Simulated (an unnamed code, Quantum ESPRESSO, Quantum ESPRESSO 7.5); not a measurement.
**V: work function by face**

Wanted: work functions of V face by face, under two functionals.

Main program and level: Quantum ESPRESSO 7.5; plane-wave DFT, PBE, GBRV ultrasoft pseudopotentials (geometry and cross-check by the unnamed code with PAW datasets; geometry under PBE).

Experimental background.

“Anisotropic work function of elemental crystals” (2019, arxiv:1902.07811) quotes from earlier work for V (polycrystalline sample, no single face): work function, loosely compared (polycrystalline sample, no single face) 4.3 eV.

Report form: the programs' logs are mostly left out.

## 1. Starting point

The cell holds 7 atoms: 7 V. Its edges and angles: a = 2.615 Å, b = 2.615 Å, c = 28.813 Å, α = 90.0°, β = 90.0°, γ = 70.5°. It derives from V. Vacuum lies along c.

This run has no spin polarisation, although V can carry a moment. A spin-polarised state was not tried and may lie lower.

## 2. Geometry from the unnamed code of (110)

A relaxation in the unnamed code fixes the structure of this slab for the runs on it.

File input.yaml:

```yaml
crystal:
  lattice:
    - [2.1354624792, -1.51, 0.0]
    - [2.1354624792, 1.51, 0.0]
    - [0.0, 0.0, 28.8127748751]
  atoms:
    - { symbol: V, position: [0.0, 0.0, 0.2776546179] }
    - { symbol: V, position: [0.5, 0.5, 0.3517697453] }
    - { symbol: V, position: [0.0, 0.0, 0.4258848726] }
    - { symbol: V, position: [0.5, 0.5, 0.5] }
    - { symbol: V, position: [0.0, 0.0, 0.5741151274] }
    - { symbol: V, position: [0.5, 0.5, 0.6482302547] }
    - { symbol: V, position: [0.0, 0.0, 0.7223453821] }
kpoints:
  mp_grid: { grid: [12, 12, 1] }
hamiltonian:
  xc: pbe
scf:
  occupations: { method: fermi_dirac, width: 0.1 }
  convergence: { dr2_threshold: 1.0e-08 }
efield:
  axis: 3
  dipole_correction: true
  ramp_position: 0.97
  ramp_width: 0.04
relax:
  f_tol: 0.01
  constraints: [{ sites: [2, 3, 4] }]
output:
  write_potential: true
  write_density: true
  volumetric_format: npy
```

Launch:

```
dft run input.yaml --threads 4 --pin off --max-ram 8192MiB --backend cpu --events-out ev --progress --plain --runs-dir out
```

Wall time 60 s (4 threads of Arm Neoverse V1, shared host); peak memory 0.68 GiB; 4 min of CPU time.

The steps of the relaxation:

```
step  energy less that of the first step (eV)  largest force component (eV/Å)
   1                                   0.0000                          0.5503
   2                                  -0.0917                          0.2238
   3                                  -0.1044                          0.0346
   4                                  -0.1047                          0.0003
```

Forces are held to the 4 operations that the run works with; a distortion that breaks them can't arise in this run.

The atoms that moved most (Å):

```
atom     dx     dy      dz  length
  V7  0.000  0.000  -0.189   0.189
  V1  0.000  0.000   0.189   0.189
  V2  0.000  0.000   0.028   0.028
  V6  0.000  0.000  -0.028   0.028
```

The relaxation lowers the energy by 15 meV an atom. Held were the atoms numbered 3, 4 and 5; the forces quoted are those on the free ones.

This step gave:

| Item | Value |
| --- | --- |
| free energy | -20385.1132 eV |
| energy at zero smearing | -20384.9121 eV |
| smearing term TS | 0.4020 eV |
| Fermi energy | 6.251 eV |
| symmetry operations | 4 |
| work function of the upper face | 4.686 eV |
| work function of the lower face | 4.686 eV |
| dipole along the normal | 1.94e-7 e·Å |

## 3. Self-consistent run of (110), PBE

Both faces of the slab are alike, so a plain periodic cell serves and symmetry is kept.

Level of this step: plane-wave DFT, PBE, GBRV ultrasoft pseudopotentials (Quantum ESPRESSO 7.5).

File 110.pbe.in:

```
&control
  prefix = '110.pbe'
  outdir = './out'
  pseudo_dir = './pseudo'
  calculation = 'scf'
  tprnfor = .true.
/
&system
  ibrav = 0
  nat = 7
  ntyp = 1
  ecutwfc = 40
  ecutrho = 200
  occupations = 'smearing'
  smearing = 'mv'
  degauss = 0.02
/
&electrons
  conv_thr = 1e-07
  mixing_beta = 0.4
  electron_maxstep = 120
  mixing_mode = 'local-TF'
/
ATOMIC_SPECIES
  V   50.9415  v_pbe_v1.4.uspp.F.UPF
CELL_PARAMETERS angstrom
  2.13546247920000 -1.51000000000000 0.00000000000000
  2.13546247920000 1.51000000000000 0.00000000000000
  0.00000000000000 0.00000000000000 28.81277487510000
ATOMIC_POSITIONS crystal
  V   0.000000000000 0.000000000000 0.284231503819
  V   0.500000000000 0.500000000000 0.352743078156
  V   0.000000000000 0.000000000000 0.425884872600
  V   0.500000000000 0.500000000000 0.500000000000
  V   0.000000000000 0.000000000000 0.574115127400
  V   0.500000000000 0.500000000000 0.647256921880
  V   0.000000000000 0.000000000000 0.715768495787
K_POINTS automatic
  12 12 1 0 0 0
```

Launch:

```
OMP_NUM_THREADS=1 mpirun -n 4 pw.x -nk 4 -in 110.pbe.in > 110.pbe.out
```

This step gave:

| Item | Value |
| --- | --- |
| free energy | -13814.8999 eV |
| Fermi energy | 6.255 eV |

## 4. Potential by pp.x of (110)

plot_num = 11 writes the bare and Hartree potential. It leaves out exchange and correlation, which fade slowly, so it flattens close to the surface.

File 110.pbe.pot.in:

```
&inputpp
  prefix = '110.pbe'
  outdir = './out'
  filplot = '110.pbe.pot.dat'
  plot_num = 11
/
```

Launch:

```
OMP_NUM_THREADS=1 mpirun -n 4 pp.x -in 110.pbe.pot.in > 110.pbe.pot.out
```

Numbers from this step:

* work function of the upper face: 4.734 eV
* slope of the potential above: 7.48e-4 eV/Å
* upper vacuum line continued to the top atoms, over the Fermi level: 4.730 eV
* work function of the lower face: 4.734 eV
* slope of the potential below: -5.00e-4 eV/Å
* lower vacuum line continued to the bottom atoms, over the Fermi level: 4.731 eV

The potential energy, planar mean oscillates, so the rows of the table below give means over windows of 2.07 Å about each position, cut where the curve ends. Its maxima inside the range that stand out by 2 % of the span (Å: eV): 9.2: -2.47, 11.2: -1.30, 13.4: -1.06, 15.4: -1.06, 17.6: -1.30, 19.6: -2.47. Its minima: 8.2: -20.9, 10.1: -20.6, 12.2: -20.4, 14.4: -20.6, 16.6: -20.4, 18.7: -20.6, 20.6: -20.9.

Electrostatic potential energy of an electron; zero at the Fermi level. Potential energy, planar mean against z; means over each step:

```
z (Å)  potential energy, planar mean (eV)
 1.03                                4.73
 3.10                                4.73
 5.17                                4.61
 7.24                               -4.95
 9.31                               -11.4
11.38                               -9.99
13.45                               -9.68
15.52                               -9.66
17.59                               -9.97
19.66                               -11.5
21.73                               -2.95
23.80                                4.65
25.87                                4.73
27.94                                4.73
```

## 5. SCF with pw.x of (110), PBEsol

The same atoms under a second functional.

Level of this step: plane-wave DFT, PBEsol, GBRV ultrasoft pseudopotentials (Quantum ESPRESSO 7.5).

110.pbesol.in is the input of step 3 with these lines changed:

```diff
@@ -1,3 +1,3 @@
 &control
-  prefix = '110.pbe'
+  prefix = '110.pbesol'
   outdir = './out'
@@ -24,3 +24,3 @@
 ATOMIC_SPECIES
-  V   50.9415  v_pbe_v1.4.uspp.F.UPF
+  V   50.9415  v_pbesol_v1.4.uspp.F.UPF
 CELL_PARAMETERS angstrom
```

Launch:

```
OMP_NUM_THREADS=1 mpirun -n 4 pw.x -nk 4 -in 110.pbesol.in > 110.pbesol.out
```

Numbers from this step:

- free energy: -13805.7844 eV
- Fermi energy: 6.137 eV

## 6. Potential by pp.x of (110)

File 110.pbesol.pot.in:

```
&inputpp
  prefix = '110.pbesol'
  outdir = './out'
  filplot = '110.pbesol.pot.dat'
  plot_num = 11
/
```

Launch:

```
OMP_NUM_THREADS=1 mpirun -n 4 pp.x -in 110.pbesol.pot.in > 110.pbesol.pot.out
```

Numbers from this step:

```
work function of the upper face                                       : 4.825 eV
slope of the potential above                                          : 6.69e-4 eV/Å
upper vacuum line continued to the top atoms, over the Fermi level    : 4.822 eV
work function of the lower face                                       : 4.825 eV
slope of the potential below                                          : -4.46e-4 eV/Å
lower vacuum line continued to the bottom atoms, over the Fermi level : 4.823 eV
```

On (110) the work function under PBEsol lies +0.09 eV from PBE's.

## 7. Relaxation with the unnamed code of (100)

Level of this step: plane-wave DFT, PBE, unnamed-code PAW (unnamed code).

System of this step: V(100), 5 layers. The cell holds 5 atoms: 5 V. Its edges and angles: a = 3.020 Å, b = 3.020 Å, c = 22.040 Å, α = 90.0°, β = 90.0°, γ = 90.0°. It derives from V. Vacuum lies along c.

input.yaml, the sections that differ from step 2:

```yaml
crystal:
  lattice:
    - [3.02, 0.0, 0.0]
    - [0.0, 3.02, 0.0]
    - [0.0, 0.0, 22.04]
  atoms:
    - { symbol: V, position: [0.0, 0.0, 0.3629764065] }
    - { symbol: V, position: [0.5, 0.5, 0.4314882033] }
    - { symbol: V, position: [0.0, 0.0, 0.5] }
    - { symbol: V, position: [0.5, 0.5, 0.5685117967] }
    - { symbol: V, position: [0.0, 0.0, 0.6370235935] }
kpoints:
  mp_grid: { grid: [10, 10, 1] }
relax:
  f_tol: 0.01
  constraints: [{ sites: [2] }]
# hamiltonian, scf, efield, output: as in step 2
```

Launch:

```
dft run input.yaml --threads 4 --pin off --max-ram 8192MiB --backend cpu --events-out ev --progress --plain --runs-dir out
```

Run time: 21 s. Hardware: 4 threads; peak memory 0.56 GiB.

Step by step:

```
step  energy less that of the first step (eV)  largest force component (eV/Å)
   1                                   0.0000                          1.2016
   2                                  -0.2940                          0.3969
   3                                  -0.3107                          0.1750
   4                                  -0.3131                          0.0171
   5                                  -0.3132                          0.0042
```

Forces are held to the 8 operations that the run works with; a distortion that breaks them can't arise in this run.

The atoms that moved most (Å):

```
atom     dx     dy      dz  length
  V1  0.000  0.000   0.228   0.228
  V5  0.000  0.000  -0.228   0.228
  V2  0.000  0.000  -0.006   0.006
  V4  0.000  0.000   0.006   0.006
```

Final coordinates:

```xyz
5
Lattice="3.0200 0.0000 0.0000 0.0000 3.0200 0.0000 0.0000 0.0000 22.0400" Properties=species:S:1:pos:R:3
V     0.0000    0.0000    8.2276
V     1.5100    1.5100    9.5040
V     0.0000    0.0000   11.0200
V     1.5100    1.5100   12.5360
V     0.0000    0.0000   13.8124
```

The relaxation lowers the energy by 63 meV an atom. Held were the atoms numbered 3; the forces quoted are those on the free ones.

This step gave:

| Quantity | Value |
| --- | --- |
| free energy | -14559.4384 eV |
| energy at zero smearing | -14559.3395 eV |
| smearing term TS | 0.1977 eV |
| Fermi energy | 3.261 eV |
| symmetry operations | 8 |
| work function of the upper face | 3.712 eV |
| work function of the lower face | 3.712 eV |
| dipole along the normal | -6.07e-7 e·Å |

## 8. SCF with pw.x of (100), PBE

Level of this step: plane-wave DFT, PBE, GBRV ultrasoft pseudopotentials (Quantum ESPRESSO 7.5).

File 100.pbe.in:

```
&control
  prefix = '100.pbe'
  outdir = './out'
  pseudo_dir = './pseudo'
  calculation = 'scf'
  tprnfor = .true.
/
&system
  ibrav = 0
  nat = 5
  ntyp = 1
  ecutwfc = 40
  ecutrho = 200
  occupations = 'smearing'
  smearing = 'mv'
  degauss = 0.02
/
&electrons
  conv_thr = 1e-07
  mixing_beta = 0.4
  electron_maxstep = 120
  mixing_mode = 'local-TF'
/
ATOMIC_SPECIES
  V   50.9415  v_pbe_v1.4.uspp.F.UPF
CELL_PARAMETERS angstrom
  3.02000000000000 0.00000000000000 0.00000000000000
  0.00000000000000 3.02000000000000 0.00000000000000
  0.00000000000000 0.00000000000000 22.04000000000000
ATOMIC_POSITIONS crystal
  V   0.000000000000 0.000000000000 0.373302587933
  V   0.500000000000 0.500000000000 0.431218101214
  V   0.000000000000 0.000000000000 0.500000000000
  V   0.500000000000 0.500000000000 0.568781891179
  V   0.000000000000 0.000000000000 0.626697415509
K_POINTS automatic
  10 10 1 0 0 0
```

Launch:

```
OMP_NUM_THREADS=1 mpirun -n 4 pw.x -nk 4 -in 100.pbe.in > 100.pbe.out
```

Read from the output:

| Quantity | Value |
| --- | --- |
| free energy | -9866.4706 eV |
| Fermi energy | 3.282 eV |

## 9. Potential by pp.x of (100)

File 100.pbe.pot.in:

```
&inputpp
  prefix = '100.pbe'
  outdir = './out'
  filplot = '100.pbe.pot.dat'
  plot_num = 11
/
```

Launch:

```
OMP_NUM_THREADS=1 mpirun -n 4 pp.x -in 100.pbe.pot.in > 100.pbe.pot.out
```

Read from the output:

```
work function of the upper face                                       : 3.697 eV
slope of the potential above                                          : 6.68e-4 eV/Å
upper vacuum line continued to the top atoms, over the Fermi level    : 3.693 eV
work function of the lower face                                       : 3.697 eV
slope of the potential below                                          : -5.06e-4 eV/Å
lower vacuum line continued to the bottom atoms, over the Fermi level : 3.694 eV
```

The potential energy, planar mean oscillates, so the rows of the table below give means over windows of 1.38 Å about each position, cut where the curve ends. Its maxima inside the range that stand out by 2 % of the span (Å: eV): 8.8: -9.93, 10.2: -5.88, 11.8: -5.88, 13.2: -9.93. Its minima: 8.3: -14.6, 9.5: -14.2, 11.0: -14.2, 12.5: -14.2, 13.8: -14.6.

Electrostatic potential energy of an electron; zero at the Fermi level. Table of potential energy, planar mean by z; means over each step:

z (Å), potential energy, planar mean (eV) and a bar from the least value:
```
     0.69        3.7 ##############################
     2.07        3.7 ##############################
     3.45        3.7 ##############################
     4.83        3.7 ##############################
     6.21        3.1 #############################
     7.59       -5.4 #############
     8.97      -12.3 
    10.35       -9.7 #####
    11.73       -9.6 #####
    13.11      -12.4 
    14.49       -4.9 ##############
    15.87        3.2 #############################
    17.25        3.7 ##############################
    18.63        3.7 ##############################
    20.01        3.7 ##############################
    21.39        3.7 ##############################
```

## 10. Self-consistent run of (100), PBEsol

Level of this step: plane-wave DFT, PBEsol, GBRV ultrasoft pseudopotentials (Quantum ESPRESSO 7.5).

100.pbesol.in is the input of step 8 with these lines changed:

```diff
@@ -1,3 +1,3 @@
 &control
-  prefix = '100.pbe'
+  prefix = '100.pbesol'
   outdir = './out'
@@ -24,3 +24,3 @@
 ATOMIC_SPECIES
-  V   50.9415  v_pbe_v1.4.uspp.F.UPF
+  V   50.9415  v_pbesol_v1.4.uspp.F.UPF
 CELL_PARAMETERS angstrom
```

Launch:

```
OMP_NUM_THREADS=1 mpirun -n 4 pw.x -nk 4 -in 100.pbesol.in > 100.pbesol.out
```

Numbers from this step:

- free energy: -9859.8236 eV
- Fermi energy: 3.184 eV

## 11. Electrostatic potential of (100)

File 100.pbesol.pot.in:

```
&inputpp
  prefix = '100.pbesol'
  outdir = './out'
  filplot = '100.pbesol.pot.dat'
  plot_num = 11
/
```

Launch:

```
OMP_NUM_THREADS=1 mpirun -n 4 pp.x -in 100.pbesol.pot.in > 100.pbesol.pot.out
```

Read from the output:

- work function of the upper face: 3.773 eV
- slope of the potential above: 5.83e-4 eV/Å
- upper vacuum line continued to the top atoms, over the Fermi level: 3.770 eV
- work function of the lower face: 3.773 eV
- slope of the potential below: -4.41e-4 eV/Å
- lower vacuum line continued to the bottom atoms, over the Fermi level: 3.771 eV

On (100) the work function under PBEsol lies +0.08 eV from PBE's.

## 12. Relaxation with the unnamed code of (111)

Level of this step: plane-wave DFT, PBE, unnamed-code PAW (unnamed code).

System of this step: V(111), 9 layers. The cell holds 9 atoms: 9 V. Its edges and angles: a = 4.271 Å, b = 4.271 Å, c = 22.974 Å, α = 90.0°, β = 90.0°, γ = 60.0°. It derives from V. Vacuum lies along c.

input.yaml, the sections that differ from step 7:

```yaml
crystal:
  lattice:
    - [4.2709249584, 0.0, 0.0]
    - [2.1354624792, 3.6987295116, 0.0]
    - [0.0, 0.0, 22.9743912518]
  atoms:
    - { symbol: V, position: [0.3333333333, 0.3333333333, 0.3482137965] }
    - { symbol: V, position: [0.6666666667, 0.6666666667, 0.3861603474] }
    - { symbol: V, position: [0.0, 0.0, 0.4241068982] }
    - { symbol: V, position: [0.3333333333, 0.3333333333, 0.4620534491] }
    - { symbol: V, position: [0.6666666667, 0.6666666667, 0.5] }
    - { symbol: V, position: [0.0, 0.0, 0.5379465509] }
    - { symbol: V, position: [0.3333333333, 0.3333333333, 0.5758931018] }
    - { symbol: V, position: [0.6666666667, 0.6666666667, 0.6138396526] }
    - { symbol: V, position: [0.0, 0.0, 0.6517862035] }
kpoints:
  mp_grid: { grid: [6, 6, 1] }
relax:
  f_tol: 0.01
  constraints: [{ sites: [2, 3, 4, 5, 6] }]
# hamiltonian, scf, efield, output: as in step 7
```

Launch:

```
dft run input.yaml --threads 4 --pin off --max-ram 8192MiB --backend cpu --events-out ev --progress --plain --runs-dir out
```

It took 29 s on 4 threads; peak memory 0.85 GiB; 1.9 min of CPU time.

The steps of the relaxation:

```
step  energy less that of the first step (eV)  largest force component (eV/Å)
   1                                   0.0000                          1.5032
   2                                  -0.5575                          0.7699
   3                                  -0.7218                          0.2302
   4                                  -0.7284                          0.0138
   5                                  -0.7284                          0.0003
```

The atoms that moved most (Å):

```
atom     dx     dy      dz  length
  V1  0.000  0.000   0.335   0.335
  V9  0.000  0.000  -0.335   0.335
  V2  0.000  0.000   0.211   0.211
  V8  0.000  0.000  -0.211   0.211
```

The relaxation lowers the energy by 81 meV an atom. Held were the atoms numbered 3, 4, 5, 6 and 7; the forces quoted are those on the free ones.

Read from the output:

| Property | Result |
| --- | --- |
| free energy | -26206.6623 eV |
| energy at zero smearing | -26206.4367 eV |
| smearing term TS | 0.4512 eV |
| Fermi energy | 3.164 eV |
| symmetry operations | 6 |
| work function of the upper face | 3.764 eV |
| work function of the lower face | 3.764 eV |
| dipole along the normal | 3.54e-6 e·Å |

## 13. Ground state of (111), PBE

Level of this step: plane-wave DFT, PBE, GBRV ultrasoft pseudopotentials (Quantum ESPRESSO 7.5).

File 111.pbe.in:

```
&control
  prefix = '111.pbe'
  outdir = './out'
  pseudo_dir = './pseudo'
  calculation = 'scf'
  tprnfor = .true.
/
&system
  ibrav = 0
  nat = 9
  ntyp = 1
  ecutwfc = 40
  ecutrho = 200
  occupations = 'smearing'
  smearing = 'mv'
  degauss = 0.02
/
&electrons
  conv_thr = 1e-07
  mixing_beta = 0.4
  electron_maxstep = 120
  mixing_mode = 'local-TF'
/
ATOMIC_SPECIES
  V   50.9415  v_pbe_v1.4.uspp.F.UPF
CELL_PARAMETERS angstrom
  4.27092495838187 0.00000000000000 0.00000000000000
  2.13546247919094 3.69872951161570 0.00000000000000
  0.00000000000000 0.00000000000000 22.97439125180000
ATOMIC_POSITIONS crystal
  V   0.333333333333 0.333333333333 0.362802256421
  V   0.666666666667 0.666666666667 0.395346697584
  V   0.000000000000 0.000000000000 0.424106898200
  V   0.333333333333 0.333333333333 0.462053449100
  V   0.666666666667 0.666666666667 0.500000000000
  V   0.000000000000 0.000000000000 0.537946550900
  V   0.333333333333 0.333333333333 0.575893101800
  V   0.666666666667 0.666666666667 0.604653307968
  V   0.000000000000 -0.000000000000 0.637197750565
K_POINTS automatic
  6 6 1 0 0 0
```

Launch:

```
OMP_NUM_THREADS=1 mpirun -n 4 pw.x -nk 2 -in 111.pbe.in > 111.pbe.out
```

Numbers from this step:

- free energy: -17759.2652 eV
- Fermi energy: 3.194 eV

(Part 1 of 2 ends here.)

[Logs are printed without paths, hosts, clocks, repeated set-up lines and the standing remarks that a program may print on its own settings, such as how far it seeks lower states.]

[Hosts, paths, dates, database ids (printed as entryN), source tags and the programs' standing remarks are cut or masked in the printed files.]

[Maps of the electrostatic potential energy from the unnamed code leave out the sawtooth potential of an applied field or a dipole correction, so their vacuum need not be flat; planar profiles and work functions include it.]
